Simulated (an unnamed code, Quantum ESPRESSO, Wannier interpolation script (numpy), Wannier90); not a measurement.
# GaFe3: anomalous Hall and Nernst conductivities from Wannier functions, part 2 of 3

How large a transverse current does the Berry curvature of GaFe3 drive, and how does it follow the filling?

Quantum ESPRESSO and Wannier90; PBE, plane waves, spinors with spin–orbit coupling; Wannier interpolation.

So far. Step 2 (The state with spin–orbit coupling): The run ends ferromagnetic, in the typed pattern.

### Step 7. Check of the interpolation

Level of this step: PBE plane-wave DFT on spinors with spin-orbit coupling, PseudoDojo norm-conserving fully relativistic potentials; Wannier interpolation (Wannier90).

Before any sum the model is held against the path.

File w.win:

```
(the same file with)
geninterp = true
```

Command:

```
> OMP_NUM_THREADS=1 postw90.x w > geninterp.out
```

Log:

```text
[excerpt: banners, tables of k-points and intermediate centres left out]
                                    SYSTEM
                                    ------
                              Lattice Vectors (Ang)
                    a_1     0.000000   2.891594   2.891594
                    a_2     2.891594   0.000000   2.891594
                    a_3     2.891594   2.891594   0.000000
                   Unit Cell Volume:      48.35506  (Ang^3)
                        Reciprocal-Space Vectors (Ang^-1)
                    b_1    -1.086457   1.086457   1.086457
                    b_2     1.086457  -1.086457   1.086457
                    b_3     1.086457   1.086457  -1.086457
 *----------------------------------------------------------------------------*
 |   Site       Fractional Coordinate          Cartesian Coordinate (Ang)     |
 +----------------------------------------------------------------------------+
 | ga   1   0.00000   0.00000   0.00000   |    0.00000   0.00000   0.00000    |
 | fe   1   0.50000   0.50000   0.50000   |    2.89159   2.89159   2.89159    |
 | fe   2   0.75000   0.75000   0.75000   |    4.33739   4.33739   4.33739    |
 | fe   3   0.25000   0.25000   0.25000   |    1.44580   1.44580   1.44580    |
 *----------------------------------------------------------------------------*
 *-------------------------------- POSTW90 -----------------------------------*
 |  Number of Wannier Functions               :                62             |
 |  Number of electrons per state             :                 1             |
 |  Scissor shift applied to conduction bands :             0.000             |
 |  Number of valence bands                   :       not defined             |
 |  Fermi energy (eV)                         :             0.000             |
[... cut ...]
 |  Global interpolation k-points defined     :                 F             |
 *----------------------------------------------------------------------------*
 *----------------------------------------------------------------------------*
 *------------------------Generic Band Interpolation--------------------------*
 |  Compute Properties at given k-points      :                 T             |
 |  Calculate band gradients                  :                 F             |
 |  Write data into a single file             :                 T             |
 *----------------------------------------------------------------------------*
 *---------------------------------- K-MESH ----------------------------------*
 +----------------------------------------------------------------------------+
 |                    Distance to Nearest-Neighbour Shells                    |
 |                    ------------------------------------                    |
 |          Shell             Distance (Ang^-1)          Multiplicity         |
 |          -----             -----------------          ------------         |
 +----------------------------------------------------------------------------+
 | The b-vectors are chosen automatically                                     |
 | The following shells are used:                       1                     |
 +----------------------------------------------------------------------------+
 |                        Shell   # Nearest-Neighbours                        |
 |                        -----   --------------------                        |
 |                          1               8                                 |
 +----------------------------------------------------------------------------+
 | Completeness relation is fully satisfied [Eq. (B1), PRB 56, 12847 (1997)]  |
 +----------------------------------------------------------------------------+
 |                  b_k Vectors (Ang^-1) and Weights (Ang^2)                  |
 |                  ----------------------------------------                  |
 |            No.         b_k(x)      b_k(y)      b_k(z)        w_b           |
 |            ---        --------------------------------     --------        |
 +----------------------------------------------------------------------------+
 |                           b_k Directions (Ang^-1)                          |
 |                           -----------------------                          |
 |            No.           x           y           z                         |
 |            ---        --------------------------------                     |
 +----------------------------------------------------------------------------+
 Reading restart information from file w.chk :
 written on   at 21:59:49 ... done
 *---------------------------------------------------------------------------*
 |                      Generic Band Interpolation routines                  |
 *---------------------------------------------------------------------------*
 |                                All done.                                  |
 *---------------------------------------------------------------------------*
 *===========================================================================*
 *===========================================================================*
 All done: postw90 exiting
```

Wannier model against the run's bands. Electronic bands along the path, in eV, zero at the Fermi level; # counts the bands kept:

```csv
point,#22,#23,#24,#25,#26,#27,#28,#29
Γ,-0.99,-0.99,1.08,1.11,1.14,1.62,1.62,1.76
halfway,-1.01,-0.94,0.29,0.29,0.70,1.30,1.54,1.59
X,-1.03,-1.00,-0.70,-0.70,-0.37,-0.07,-0.06,0.58
halfway,-0.81,-0.71,-0.70,-0.47,-0.34,-0.17,-0.11,0.75
U,-0.74,-0.71,-0.52,-0.42,-0.20,-0.12,0.37,0.47
halfway,-0.92,-0.61,-0.36,-0.29,-0.27,0.06,0.14,0.42
K,-0.74,-0.71,-0.52,-0.43,-0.20,-0.11,0.37,0.47
halfway,-0.96,-0.75,0.06,0.41,0.50,1.38,1.50,1.51
Γ,-0.99,-0.99,1.08,1.11,1.14,1.62,1.62,1.76
halfway,-0.92,-0.91,0.33,0.59,0.60,1.37,1.55,1.56
L,-0.96,-0.93,-0.59,-0.09,0.05,0.08,1.33,1.33
```

The same for DFT:

```csv
point,#22,#23,#24,#25,#26,#27,#28,#29
Γ,-0.99,-0.99,1.08,1.11,1.14,1.62,1.62,1.76
X,-1.03,-1.00,-0.70,-0.70,-0.37,-0.07,-0.06,0.58
U,-0.74,-0.70,-0.52,-0.41,-0.22,-0.12,0.45,0.49
K,-0.75,-0.71,-0.52,-0.42,-0.22,-0.12,0.45,0.49
Γ,-0.99,-0.99,1.08,1.11,1.14,1.62,1.62,1.76
L,-0.96,-0.93,-0.59,-0.09,0.05,0.08,1.33,1.33
```

Read from the output:

```
miss along the path near the Fermi energy, r.m.s.  : 0.0111 eV
miss along the path near the Fermi energy, largest : 0.1471 eV
```

### Step 8. Hall conductivity by postw90

postw90 sums the same curvature point by point at zero temperature, here on a coarse mesh as a check of size and sign.

File w.win:

```
(the same file with)
berry = true
berry_task = ahc
berry_kmesh = 24 24 24
berry_curv_adpt_kmesh = 3
berry_curv_adpt_kmesh_thresh = 100
fermi_energy_min = 16.6816
fermi_energy_max = 18.6816
fermi_energy_step = 0.1
```

Command:

```
> OMP_NUM_THREADS=1 mpirun -n 16 postw90.x w > ahc.out
```

Log:

```text
[excerpt: banners, tables of k-points and intermediate centres left out]
                                    SYSTEM
                                    ------
                              Lattice Vectors (Ang)
                    a_1     0.000000   2.891594   2.891594
                    a_2     2.891594   0.000000   2.891594
                    a_3     2.891594   2.891594   0.000000
                   Unit Cell Volume:      48.35506  (Ang^3)
                        Reciprocal-Space Vectors (Ang^-1)
                    b_1    -1.086457   1.086457   1.086457
                    b_2     1.086457  -1.086457   1.086457
                    b_3     1.086457   1.086457  -1.086457
 *----------------------------------------------------------------------------*
 |   Site       Fractional Coordinate          Cartesian Coordinate (Ang)     |
 +----------------------------------------------------------------------------+
 | ga   1   0.00000   0.00000   0.00000   |    0.00000   0.00000   0.00000    |
 | fe   1   0.50000   0.50000   0.50000   |    2.89159   2.89159   2.89159    |
 | fe   2   0.75000   0.75000   0.75000   |    4.33739   4.33739   4.33739    |
 | fe   3   0.25000   0.25000   0.25000   |    1.44580   1.44580   1.44580    |
 *----------------------------------------------------------------------------*
 *-------------------------------- POSTW90 -----------------------------------*
 |  Number of Wannier Functions               :                62             |
 |  Number of electrons per state             :                 1             |
 |  Scissor shift applied to conduction bands :             0.000             |
 |  Number of valence bands                   :       not defined             |
 |  Fermi energy     :      21 steps from   16.682 to   18.682 eV             |
[... cut ...]
 ==========    -7.1917    -7.1917  -839.3220
 Fermi energy (ev):   17.6816
  Points triggering refinement:  118( 0.85%)
 AHC (S/cm)       x          y          z
 ==========     8.6048     8.6048 -1050.9896
 Fermi energy (ev):   17.7816
  Points triggering refinement:   32( 0.23%)
 AHC (S/cm)       x          y          z
 ==========    -0.6692    -0.6692  -408.5808
 Fermi energy (ev):   17.8816
  Points triggering refinement:   32( 0.23%)
 AHC (S/cm)       x          y          z
 ==========     5.5342     5.5342  -324.1623
 Fermi energy (ev):   17.9816
  Points triggering refinement:   68( 0.49%)
 AHC (S/cm)       x          y          z
 ==========     9.3772     9.3772  -182.6729
 Fermi energy (ev):   18.0816
  Points triggering refinement:   84( 0.61%)
 AHC (S/cm)       x          y          z
 ==========     0.2275     0.2275  -133.4126
 Fermi energy (ev):   18.1816
  Points triggering refinement:   24( 0.17%)
 AHC (S/cm)       x          y          z
 ==========    -0.5220    -0.5220   -53.6057
 Fermi energy (ev):   18.2816
  Points triggering refinement:   44( 0.32%)
 AHC (S/cm)       x          y          z
 ==========    -3.6477    -3.6477   -45.9964
 Fermi energy (ev):   18.3816
  Points triggering refinement:   24( 0.17%)
 AHC (S/cm)       x          y          z
 ==========    -3.0230    -3.0230   -38.7820
 Fermi energy (ev):   18.4816
  Points triggering refinement:    8( 0.06%)
 AHC (S/cm)       x          y          z
 ==========    -1.2003    -1.2003   -36.6219
 Fermi energy (ev):   18.5816
  Points triggering refinement:    0( 0.00%)
 AHC (S/cm)       x          y          z
 ==========    -1.2209    -1.2209   -51.5471
 Fermi energy (ev):   18.6816
  Points triggering refinement:    0( 0.00%)
 AHC (S/cm)       x          y          z
 ==========    -1.2517    -1.2517   -63.3684
 *===========================================================================*
 *===========================================================================*
 All done: postw90 exiting
```

T = 0 K, mesh [24, 24, 24]. Table of anomalous Hall conductivity by shift of the Fermi energy, zero at the Fermi energy typed for the model:

```csv
shift of the Fermi energy (eV),yz = zx (S/cm),xy (S/cm)
-1.000,13.7,-182
-0.900,3.6,-361
-0.800,2.9,-1117
-0.700,18.3,-1436
-0.600,3.7,-554
-0.500,-3.6,-491
-0.400,1.3,-704
-0.300,1.7,-592
-0.200,3.6,8.9
-0.100,-7.2,-839
0.000,8.6,-1051
0.100,-0.7,-409
0.200,5.5,-324
0.300,9.4,-183
0.400,0.2,-133
0.500,-0.5,-53.6
0.600,-3.6,-46
0.700,-3,-38.8
0.800,-1.2,-36.6
0.900,-1.2,-51.5
1.000,-1.3,-63.4
```

The scan is centred on the Fermi energy typed for the model. At zero temperature and on this coarse mesh it is a rough check: at zero shift it gives (9, 9, -1051) S/cm, and the dense sum at 300 K, made further on, gives (0, 0, -1184) at a Fermi energy moved by -35 meV.

[end of part 2 of 3]

[Logs and program files are shortened in this print: banners, set-up blocks, solver, clock and traceback lines can be left out without a mark of their own.]

[Logs are printed without paths, hosts, clocks, repeated set-up lines and the standing remarks that a program may print on its own settings, such as how far it seeks lower states.]

[Hosts, paths, dates, database ids (printed as entryN), source tags and the programs' standing remarks are cut or masked in the printed files.]

[Where a cell is said to come from a database of computed structures, the database is the Materials Project.]

[Lattice constants of own cells that a recipe calls measured were typed without a cited source.]

[This study's Quantum ESPRESSO runs used version 7.5.]
